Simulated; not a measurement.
# Quasiparticle gap of TiPbO3 (P4mm), part 2 of 2

Wanted: the gap of TiPbO3 (P4mm) with a many-body correction, and the time that it takes.

LDA, then G0W0 on it, plane waves, PAW. Known limits of the many-body steps: finite bands, screening cutoff and k mesh; no spin-orbit coupling in G0W0.

So far. Step 2 (Bands along the symmetry lines): Over mesh and path the gap is 1.700 eV, from k = (0.000, 0.500, 0.000) to k = (0.000, 0.000, 0.500). The least direct gap found is 2.106 eV, at k = (0.000, 0.000, 0.500).

In doubt: masses and optical values from hybrid runs of this build are listed as unsure (in some of the runs), which bears on the screening that GW takes from such a start.

### 3. G0W0 on the 4×4×4 mesh

G0W0 replaces the xc potential by a self-energy built once from the orbitals of the start. Levels are corrected in the window of bands that the input names, at points of the mesh.

This step: G0W0 on LDA, plane waves, PAW.

Input file input.yaml:

```yaml
crystal:
  lattice:
    - [3.8992, 0.0, 0.0]
    - [0.0, 3.8992, 0.0]
    - [0.0, 0.0, 4.1499]
  atoms:
    - { symbol: Ti, position: [0.5, 0.5, 0.5382] }
    - { symbol: Pb, position: [0.0, 0.0, 0.0] }
    - { symbol: O, position: [0.5, 0.5, 0.113] }
    - { symbol: O, position: [0.5, 0.0, 0.615] }
    - { symbol: O, position: [0.0, 0.5, 0.615] }
kpoints:
  mp_grid: { grid: [4, 4, 4] }
hamiltonian:
  xc: lda
scf:
  occupations: { method: fixed }
gw:
  n_empty_bands: 499
  ecut_chi: 230.0
  qp_bands: [v2, c2]
  qp_kpoints: band_edges
  screening: { model: contour_deformation }
```

On the command line:

```
dft run input.yaml --threads 3 --pin off --max-ram 92160MiB --backend cuda --events-out ev --progress --plain --runs-dir out --devices 1 --max-vram 13GiB  # rebuilt from the run's record
```

Numbers of over 12 decimals in the logs are rounded to 6 here.

Log:

```text
GPUs: using 1 of 1 available (devices: 1).
[...]
GPU FFT provider: cuFFT
GPU libraries: cuBLAS 13.8.2, cuFFT 12.4.0, cuSOLVER 12.3.4
Crystal: 5 atoms, lattice volume = 63.094 Å³
Basis set: ecut = 420 eV, 1261 PW (Γ)
Bands: 27, of which v1, the nominal top of the filled ones, is band 22 counted from 1 (21 counted from 0)
Symmetry: 8 space group operations
[...]
k-points: 18 of 64 (time reversal used)
[...]
GPU buffer pool allocated for 21870 grid points (all kernels)
[...]
SCF iter   1: F=—  HF=-15722.839436 eV  |F-HF|=—  |Δ(HF+E_count)|=         —  Δρ=1.99e-2  dr2=2.35e-1  ethr=1.77e-3  ⟨swp⟩=4.6  Hψ=2029  notcnv=0  defer=38
[...]
SCF iter   8: F=-15722.786168 eV  HF=-15722.786168 eV  |F-HF|=1.22e-8  |Δ(HF+E_count)|=   2.82e-8  Δρ=5.02e-6  dr2=2.38e-8  ethr=2.27e-10  ⟨swp⟩=7.7  Hψ=1589  notcnv=0
SCF 1 converged in 8 iterations: F = -15722.786168 eV  dr2 = 2.38e-8
[...]
NSCF: frozen V_eff on 18 k-points, pencils in batches of 32, up to order 108
the band table was solved once the SCF had ended and its energy, with any forces and stress, was formed, with the checks that follow a solve (2057 applications of the Hamiltonian). They found nothing against the state; the energy, forces and stress were not computed again (output.eigenvalues in the input reference)
[...]
NSCF: frozen V_eff on 18 k-points
G₀W₀ screening: q 1/18
[... further progress lines ...]
SCF converged after 8 iterations
Free energy (F): -15722.786168 eV
[...]
Internal energy: -15722.786168 eV  (E = F + TS)
E sigma→0 (E₀):  -15722.786168 eV
Fermi energy:    10.003181 eV
[...]
--- Band table (eV; the first three rows and the last of 18) ---
  k-point 0: bands = [... 18 lower, 8.1508, 8.2247, 8.6382, 8.6382, 11.7023, 12.7888, 12.7888, 14.2438, ... 1 higher]
  k-point 1: bands = [... 18 lower, 8.0723, 8.4048, 8.7224, 8.7224, 11.7012, 13.2115, 13.2115, 14.2498, ... 1 higher]
  k-point 2: bands = [... 18 lower, 7.9983, 8.7821, 8.7821, 9.5952, 11.7002, 12.6639, 13.6503, 13.6503, ... 1 higher]
  k-point 17: bands = [... 18 lower, 5.9905, 9.2763, 9.2763, 9.4820, 13.4258, 13.4258, 13.7150, 16.5282, ... 1 higher]
--- G₀W₀: contour deformation, 7 samples at zero and on the imaginary axis and 1 off it, 64 q-points, 499 empty bands' worth ---
  eigenvalues of the whole cell's RPA ε∞ on this k-mesh (on a slab, of 1 + 4πα/V) = 6.7561, 7.3445, 7.3445; static W/v taken at q = 0 is 0.139666
  gw.qp_kpoints: band_edges: 14 of 18 stored k-points solved, in 2 passes; an edge of the gap read off the rows below is read off those points alone
    valence top: of the k-points left out ik 16 came nearest to being solved in a further pass, in band 22 (counted from 1, as in the quasiparticle table): it holds the edge there only if its correction is more favourable than any solved in that band by at least 0.467 eV; those differ by 0.060 eV
    conduction bottom: of the k-points left out ik 14 came nearest to being solved in a further pass, in band 24 (counted from 1, as in the quasiparticle table): it holds the edge there only if its correction is more favourable than any solved in that band by at least 0.850 eV; those differ by 0.746 eV
    ik  band        ε_KS         Σx   Σc(E_QP)       V_xc       Z   E_QP_lin       E_QP  E_QP is
     0    21      8.6382   -25.4711     4.2652   -20.8268  0.7157     8.2563     8.2591  root
     0    22      8.6382   -25.4711     4.2652   -20.8268  0.7157     8.2563     8.2591  root
     0    23     11.7023   -12.7533    -7.2316   -21.2871  0.7279    13.0389    13.0045  root
     0    24     12.7888   -13.9189    -6.6382   -21.7847  0.7220    14.0479    14.0163  root
     1    21      8.7224   -25.7016     4.2612   -21.0549  0.7177     8.3341     8.3369  root
     1    22      8.7224   -25.7016     4.2612   -21.0549  0.7177     8.3341     8.3369  root
     1    23     11.7012   -12.7183    -7.2413   -21.2637  0.7278    13.0398    13.0052  root
     1    24     13.2115   -14.2436    -7.0127   -22.5088  0.7093    14.5021    14.4640  root
     2    21      8.7821   -25.8179     4.2395   -21.1941  0.7188     8.3952     8.3978  root
     2    22      9.5952   -24.0210     2.8576   -20.7535  0.7419     9.1828     9.1852  root
     2    23     11.7002   -12.6829    -7.2511   -21.2398  0.7277    13.0406    13.0059  root
     2    24     12.6639    -9.5670    -3.9000   -14.0321  0.8134    13.2321    13.2290  root
     3    21      8.2481   -26.1698     4.2725   -21.5064  0.7149     7.8543     7.8572  root
     3    22      8.8142   -23.3483     3.2582   -19.6906  0.7339     8.4119     8.4146  root
     3    23     12.5446   -13.9900    -7.1764   -22.3955  0.7093    13.8094    13.7736  root
     3    24     12.6931   -14.0375    -6.8279   -22.1569  0.7234    14.0188    13.9846  root
     4    21      8.4568   -25.0020     4.3397   -20.2629  0.7085     8.0540     8.0574  root
     4    22      9.1808   -23.8973     3.1438   -20.3611  0.7346     8.7859     8.7884  root
     4    23     12.5172   -13.8496    -7.1830   -22.2628  0.7103    13.7832    13.7475  root
     4    24     13.0921   -14.3020    -7.0087   -22.5929  0.7140    14.4120    14.3743  root
     6    21      8.3190   -26.2534     4.2646   -21.6125  0.7148     7.9401     7.9427  root
     6    22     10.0032   -23.8585     2.5530   -20.9149  0.7460     9.6106     9.6126  root
     6    23     12.9137   -14.2151    -6.7284   -22.1835  0.7168    14.1873    14.1537  root
     6    24     12.9385    -9.6648    -4.0401   -14.2981  0.8091    13.5353    13.5316  root
     7    21      8.5332   -24.6762     4.1726   -20.1066  0.7117     8.1330     8.1362  root
     7    22      9.5289   -23.3555     2.5423   -20.4150  0.7444     9.1285     9.1307  root
     7    23     13.1767   -14.1852    -7.5162   -22.9037  0.6942    14.4217    14.3791  root
     7    24     13.2960   -14.4584    -7.0769   -22.7935  0.7054    14.5939    14.5542  root
     8    21      8.8520   -22.2119     2.0296   -19.7786  0.7489     8.4458     8.4482  root
     8    22      9.2143   -25.6964     4.3586   -20.9471  0.7139     8.8209     8.8237  root
     8    23     13.0676   -13.6749    -7.3328   -22.1957  0.7028    14.2950    14.2556  root
     8    24     13.6853   -14.7346    -7.4688   -23.4746  0.6921    15.0037    14.9565  root
     9    21      8.7178   -25.2981     4.3728   -20.5549  0.7082     8.3446     8.3474  root
     9    22      9.1634   -23.7873     2.9517   -20.4463  0.7356     8.7718     8.7741  root
     9    23     12.6419   -13.9588    -6.7551   -21.9803  0.7240    13.9414    13.9083  root
     9    24     12.7577   -14.2454    -6.8884   -22.4242  0.7191    14.0833    14.0482  root
    10    21      8.7738   -25.3428     4.3548   -20.6095  0.7095     8.3925     8.3953  root
    10    22      8.8908   -23.3457     2.9182   -20.0279  0.7359     8.4886     8.4912  root
    10    23     12.5963   -12.5587    -6.6488   -20.3469  0.7310    13.7631    13.7357  root
    10    24     13.0007   -14.0022    -7.2139   -22.5273  0.7144    14.3516    14.3118  root
[...]
13    21      8.6722   -23.2618     3.5352   -19.3018  0.7280     8.2441     8.2474  root
    13    22      8.9320   -25.3412     4.3670   -20.5979  0.7102     8.5529     8.5557  root
    13    23     12.8914   -13.2902    -6.9560   -21.5039  0.7245    14.1832    14.1490  root
    13    24     13.1586   -13.4493    -7.0674   -21.6817  0.7104    14.3584    14.3236  root
    15    21      8.2290   -21.8044     2.0642   -19.2998  0.7466     7.7851     7.7886  root
    15    22      9.5088   -26.0189     4.3412   -21.3272  0.7135     9.1561     9.1583  root
    15    23     13.2338   -12.1463    -6.9442   -20.1939  0.7209    14.3692    14.3372  root
    15    24     13.4008   -14.8481    -7.1938   -23.2932  0.7001    14.6927    14.6521  root
    17    21      9.2763   -25.7585     4.3082   -21.0645  0.7145     8.8879     8.8905  root
    17    22      9.4820   -25.9379     4.3413   -21.2462  0.7132     9.1295     9.1317  root
    17    23     13.4258   -13.4887    -7.7602   -22.5559  0.7042    14.7800    14.7329  root
    17    24     13.4258   -13.4887    -7.7602   -22.5559  0.7042    14.7800    14.7329  root
```

It took 25 s on 1 × NVIDIA H100 80GB HBM3 (shared by 6 runs) with 3 threads of AMD EPYC 7R13 (Zen 3), shared host; peak memory 2 GiB; 51 s of CPU time.

This step gave:

* bands summed: 521
* RPA ε∞ on this mesh (eigenvalues): 6.756, 7.344, 7.344
* plane waves in the screening matrix: 487
* q-points in the mesh: 64
* G0W0 gap over the corrected points: 3.392 eV
* k of the valence top: 0, -0.5, 0
* k of the conduction bottom: 0, 0, 0
* starting gap on the mesh: 1.697 eV
* Z at the valence top: 0.7460
* Z at the conduction bottom: 0.7279
* least direct G0W0 gap over the corrected points: 3.821 eV

Over 14 of 18 irreducible mesh points the G0W0 gap is 3.392 eV, from k = (0.000, -0.500, 0.000) to k = Γ. The LDA gap of this run on the mesh is 1.697 eV. Other states bound it: the two that bound the G0W0 gap lie 1.699 eV apart in LDA, so state for state the correction is 3.392 − 1.699 = +1.693 eV, while gap against gap it is 3.392 − 1.697 = +1.695 eV. The start of this run differs from the step before in mesh (6×6×6 and 4×4×4).

Labels follow the order of the start: v1 is the top filled band, c1 the lowest empty one; levels that stay degenerate share a row, the window can cut a multiplet, doubted levels are not marked in this list, bands outside the window were not corrected, and the list may be a part of the corrected levels. Levels before and after the correction, in eV, zero at the valence-band top of each column:

```
           conduction bottom  valence top
Kohn-Sham               1.70         0.00
     G0W0               3.39         0.00
```

|  | level | occupation | energy (eV) |
| --- | --- | --- | --- |
| Kohn-Sham | Γ v2-v1 | 2 | -1.365 |
| Kohn-Sham | Γ c1 | 0 | 1.699 |
| Kohn-Sham | Γ c2 | 0 | 2.786 |
| Kohn-Sham | (0 -0.5 0) v2 | 2 | -1.684 |
| Kohn-Sham | (0 -0.5 0) v1 | 2 | 0.000 |
| Kohn-Sham | (0 -0.5 0) c1 | 0 | 2.911 |
| Kohn-Sham | (0 -0.5 0) c2 | 0 | 2.935 |
| G0W0 | Γ v2-v1 | 2 | -1.353 |
| G0W0 | Γ c1 | 0 | 3.392 |
| G0W0 | Γ c2 | 0 | 4.404 |
| G0W0 | (0 -0.5 0) v2 | 2 | -1.670 |
| G0W0 | (0 -0.5 0) v1 | 2 | 0.000 |
| G0W0 | (0 -0.5 0) c1 | 0 | 4.541 |
| G0W0 | (0 -0.5 0) c2 | 0 | 3.919 |

The parts of the quasiparticle energy for the two states that bound the G0W0 gap, in eV on the run's own scale (QP = start + Σx + Σc − Vxc, with Σc at the quasiparticle energy):

```
             edge                       k  band   start       Σx      Σc      Vxc      Z      QP
      valence top  (0.000, -0.500, 0.000)    22  10.003  −23.858   2.553  −20.915  0.746   9.613
conduction bottom                       Γ    23  11.702  −12.753  −7.232  −21.287  0.728  13.005
```

### 4. Spin-orbit coupling

This run has two-component orbitals with spin-orbit coupling.

This step: DFT, LDA with spin-orbit coupling, plane waves, PAW.

input.yaml, the sections that differ from step 3:

```yaml
kpoints:
  mp_grid: { grid: [6, 6, 6] }
  band_path:
    path:
      - [0.0, 0.0, 0.0]
      - [0.0, 0.5, 0.0]
      - [0.5, 0.5, 0.0]
      - [0.0, 0.0, 0.5]
      - [0.0, 0.5, 0.5]
      - [0.5, 0.5, 0.5]
    npoints: 1
scf:
  occupations: { method: fixed }
  n_extra_bands: 10
magnetization:
  noncollinear: true
  spin_orbit: true
output:
  eigenvalues: true
# crystal, hamiltonian: as in step 3
# gw: removed
```

Log:

```text
[...]
GPUs: using 1 of 1 available (devices: 1).
[...]
non-collinear run that drives no moment, with spin-orbit: no starting moment large enough to seed its density (crystal.atoms[].spin), no starting occupations that ask for one, no magnetisation constraint and no magnetic field, so the semilocal B_xc is pinned to zero
[...]
GPU FFT provider: cuFFT
GPU libraries: cuBLAS 13.8.2, cuFFT 12.4.0, cuSOLVER 12.3.4
Crystal: 5 atoms, lattice volume = 63.094 Å³
Basis set: ecut = 420 eV, 1261 PW (Γ)
Bands: 54, of which v1, the nominal top of the filled ones, is band 44 counted from 1 (43 counted from 0)
Symmetry: 8 space group operations + 8 with time reversal
[...]
k-points: 40 of 216 (time reversal used)
Projection manifold: j_resolved (fully-relativistic pseudo-atomic orbitals)
[...]
GPU buffer pool allocated for 21870 grid points (all kernels)
[...]
SCF iter   1: F=—  HF=-15760.320311 eV  |F-HF|=—  |Δ(HF+E_count)|=         —  Δρ=5.55e-2  dr2=3.23e0  dr2_m=0.00e0 (ungated)  ethr=3.10e-3  |M|=0.00e0 ∫|m|=0.00e0 μB  |m|>n=0.0e0 m-floor=0.0e0 τ_xc=0.0e0  β_m=0.30  ⟨swp⟩=4.9  Hψ=9620  notcnv=0  defer=169
[...]
spin=Noncollinear: Resta preconditioning applied to the charge; magnetization (m_x, m_y, m_z) channels mix plain (no charge-response kernel on spin).
SCF iter   2: F=—  HF=-15759.825332 eV  |F-HF|=—  |Δ(HF+E_count)|=   4.95e-1  Δρ=3.74e-2  dr2=1.31e0  dr2_m=0.00e0 (ungated)  ethr=3.10e-3  |M|=0.00e0 ∫|m|=0.00e0 μB  |m|>n=0.0e0 m-floor=0.0e0 τ_xc=0.0e0  β_m=0.51  ⟨swp⟩=2.0  Hψ=2776  notcnv=0  defer=154
[...]
SCF iter  10: F=-15759.422419 eV  HF=-15759.422419 eV  |F-HF|=2.06e-8  |Δ(HF+E_count)|=   2.31e-8  Δρ=5.54e-6  dr2=2.59e-8  dr2_m=0.00e0 (ungated)  ethr=2.27e-10  |M|=0.00e0 ∫|m|=0.00e0 μB  |m|>n=0.0e0 m-floor=0.0e0 τ_xc=0.0e0  ⟨swp⟩=10.9  Hψ=8931  notcnv=0
SCF 1 converged in 10 iterations: F = -15759.422419 eV  dr2 = 2.59e-8
[...]
SCF converged after 10 iterations
Magnetization: |M| = 0.0000 μB,  M = (+0.0000, +0.0000, +0.0000) μB
Absolute magnetization: 0.0000 μB (∫|m|)
  site 0: m = (+0.0000, +0.0000, +0.0000) μB, |m| = 0.0000 μB  (R = 0.73 Å)
  site 1: m = (+0.0000, +0.0000, +0.0000) μB, |m| = 0.0000 μB  (R = 1.04 Å)
  site 2: m = (+0.0000, +0.0000, +0.0000) μB, |m| = 0.0000 μB  (R = 0.73 Å)
  site 3: m = (+0.0000, +0.0000, +0.0000) μB, |m| = 0.0000 μB  (R = 0.81 Å)
  site 4: m = (+0.0000, +0.0000, +0.0000) μB, |m| = 0.0000 μB  (R = 0.81 Å)
Free energy (F): -15759.422419 eV
[...]
Internal energy: -15759.422419 eV  (E = F + TS)
E sigma→0 (E₀):  -15759.422419 eV
Fermi energy:    9.982553 eV
[...]
--- Band table (eV; the first three rows and the last of 40) ---
  k-point 0: bands = [... 40 lower, 8.5595, 8.5595, 8.6177, 8.6177, 11.6628, 11.6628, 12.7059, 12.7059, ... 6 higher]
  k-point 1: bands = [... 40 lower, 8.6031, 8.6031, 8.6668, 8.6668, 11.6622, 11.6622, 12.9143, 12.9143, ... 6 higher]
  k-point 2: bands = [... 40 lower, 8.7390, 8.7390, 8.8837, 8.8837, 11.6610, 11.6610, 13.1319, 13.1319, ... 6 higher]
  k-point 39: bands = [... 40 lower, 9.2378, 9.2378, 9.4329, 9.4329, 13.2048, 13.2048, 13.4375, 13.4375, ... 6 higher]
```

Elapsed: 7.3 s, on 1 × NVIDIA H100 80GB HBM3 (shared by 6 runs) with 3 threads; peak memory 0.98 GiB.

This step gave:

```
gap                  : 1.678 eV
valence top at       : X
conduction bottom at : Z
least direct gap     : 2.080 eV
```

Over mesh and listed points the gap is 1.678 eV, from k = (0.000, 0.500, 0.000) to k = (0.000, 0.000, 0.500). The least direct gap found is 2.080 eV, at k = (0.000, 0.000, 0.500). LDA+SOC against LDA: 1.678 − 1.700 = −0.022 eV, with the same mesh, set of files (read in its fully relativistic form for the spin-orbit run) and cutoff, and both edges at the same k points. The spin-orbit run sees mesh and listed points alone, so its gap is an upper bound: the coupling can move an edge off these points, the more so as this crystal has no centre of inversion, and the change over the zone, its sign included where it is small, is not known.

### 5. The runs together

Each gap is the least one over the points named; times are wall times on shared hosts, not benchmarks. A G0W0 time includes the run's own self-consistent start. Runs with listed points see these and the mesh alone, so an edge that moves elsewhere is missed. Rows marked * are further runs, not shown as steps, whose inputs differ from the G0W0 step on the same start in the columns given; solver thresholds can differ too. Symmetry makes (0.000, 0.500, 0.000) and (0.000, -0.500, 0.000) one point.

| level | mesh | files, cutoff | bands summed, screening | points | gap (eV) | valence top | conduction bottom | least direct gap (eV) | time |
| --- | --- | --- | --- | --- | --- | --- | --- | --- | --- |
| LDA | 6×6×6 | soft_2 PAW, 420 eV | - | mesh and path | 1.700 | (0.000, 0.500, 0.000) | (0.000, 0.000, 0.500) | 2.106 | 4.1 s |
| LDA+SOC | 6×6×6 | soft_2 PAW, 420 eV | - | mesh and listed points | 1.678 | (0.000, 0.500, 0.000) | (0.000, 0.000, 0.500) | 2.080 | 7.3 s |
| G0W0@LDA* | 4×4×4 | soft_2 PAW, 420 eV | 104, 69 eV | all 18 irreducible mesh points | 3.288 | (0.000, -0.500, 0.000) | Γ | 3.601 | 9.1 s |
| G0W0@LDA* | 4×4×4 | soft_2 PAW, 420 eV | 254, 138 eV | 16 of 18 irreducible mesh points | 3.277 | (0.000, -0.500, 0.000) | Γ | 3.714 | 13 s |
| G0W0@LDA | 4×4×4 | soft_2 PAW, 420 eV | 521, 230 eV | 14 of 18 irreducible mesh points | 3.392 | (0.000, -0.500, 0.000) | Γ | 3.821 | 25 s |
| G0W0@LDA* | 4×4×4 | soft_2 PAW, 420 eV | 521, 230 eV, plasmon pole | all 18 irreducible mesh points | 3.354 | (0.000, -0.500, 0.000) | Γ | 3.788 | 51 s |

### 6. Outcome

```
LDA gap over mesh and path                         : 1.700 eV, from k = (0.000, 0.500, 0.000) to k = (0.000, 0.000, 0.500)
G0W0@LDA gap over 14 of 18 irreducible mesh points : 3.392 eV, from k = (0.000, -0.500, 0.000) to k = Γ
LDA+SOC gap over mesh and listed points            : 1.678 eV
GW settings                                        : 4×4×4 mesh, 499 empty bands, screening to 230 eV
known limits                                       : finite bands, screening cutoff and k mesh; no spin-orbit coupling in G0W0
```

Over 14 of 18 irreducible mesh points the G0W0 gap is 3.392 eV, from k = (0.000, -0.500, 0.000) to k = Γ. The LDA gap of this run on the mesh is 1.697 eV. Other states bound it: the two that bound the G0W0 gap lie 1.699 eV apart in LDA, so state for state the correction is 3.392 − 1.699 = +1.693 eV, while gap against gap it is 3.392 − 1.697 = +1.695 eV. The valence state moves by 9.613 − 10.003 = −0.390 eV and the conduction state by 13.005 − 11.702 = +1.303 eV, on the run's own scale; with 104 bands the edge states move by +0.264 and +1.853 eV, so the split between the edges depends on the bands and cutoff. Both edges that LDA shows over mesh and path lie at k points where levels were corrected. G0W0 has the conduction bottom at another k point than that. Levels at other points were not corrected, so a lower G0W0 gap elsewhere in the zone is not ruled out. From 104 bands and 69 eV to 521 bands and 230 eV the gap moves by 3.392 − 3.288 = +0.104 eV (rung by rung 3.288, 3.277, 3.392 eV); bands and screening cutoff rise together, so their parts are not told apart. The gap turns back along the series (3.288, 3.277, 3.392 eV), so no line is drawn and the limit is not known. With the plasmon pole model in place of the contour deformation model and all else as in the G0W0@LDA row with 521 bands, the gap differs by 3.354 − 3.392 = −0.038 eV. G0W0 on other starts in this series, not shown as steps and not all at these settings: 3.343 eV on r2SCAN (4×4×4, soft_2 PAW, 521 bands, 230 eV) and 3.573 eV on HSE06 (4×4×4, soft_2 PAW, 521 bands, 230 eV). LDA+SOC against LDA: 1.678 − 1.700 = −0.022 eV, with the same mesh, set of files (read in its fully relativistic form for the spin-orbit run) and cutoff, and both edges at the same k points. The spin-orbit run sees mesh and listed points alone, so its gap is an upper bound: the coupling can move an edge off these points, the more so as this crystal has no centre of inversion, and the change over the zone, its sign included where it is small, is not known. What spin-orbit coupling does to the G0W0 levels was not computed, so no sum with the G0W0 gap is formed. The G0W0 runs are scalar-relativistic. No pair of G0W0 runs that differ in the mesh alone is shown (4×4×4 is a supercell whose nearest images lie 16 Å apart), so the error from the mesh is not known here. G0W0@LDA runs of this series with other atomic data on the same mesh, not shown as steps, give 3.343 eV (hard PAW, 930 eV, 766 bands, screening to 299 eV); where bands and cutoffs differ too, the part of the files is not isolated.

[Paths, hosts, dates, memory and timing lines, banners, echoed tables and standing remarks are left out of the program output.]

[Logs are printed without paths, hosts, clocks, repeated set-up lines and the standing remarks that a program may print on its own settings, such as how far it seeks lower states.]

[Runs of the session that timed out or met a known fault of the program may be left out.]

[Cells called generated may have been cut or substituted from an entry of the Crystallography Open Database or the Materials Project.]

[Hosts, paths, dates, database ids (printed as entryN), source tags and the programs' standing remarks are cut or masked in the printed files.]

[Where an RPA ε∞ is given, it is that of the G0W0 mesh and is not shown converged in it. Names of k-points follow the symmetry that the program found, which can be lower than the space group named. Band edges on a path are those of the sampled points; other points can move an edge, and change direct to indirect where valleys lie close.]

[Hybrid gaps are those of their k-mesh and are not shown converged in it.]
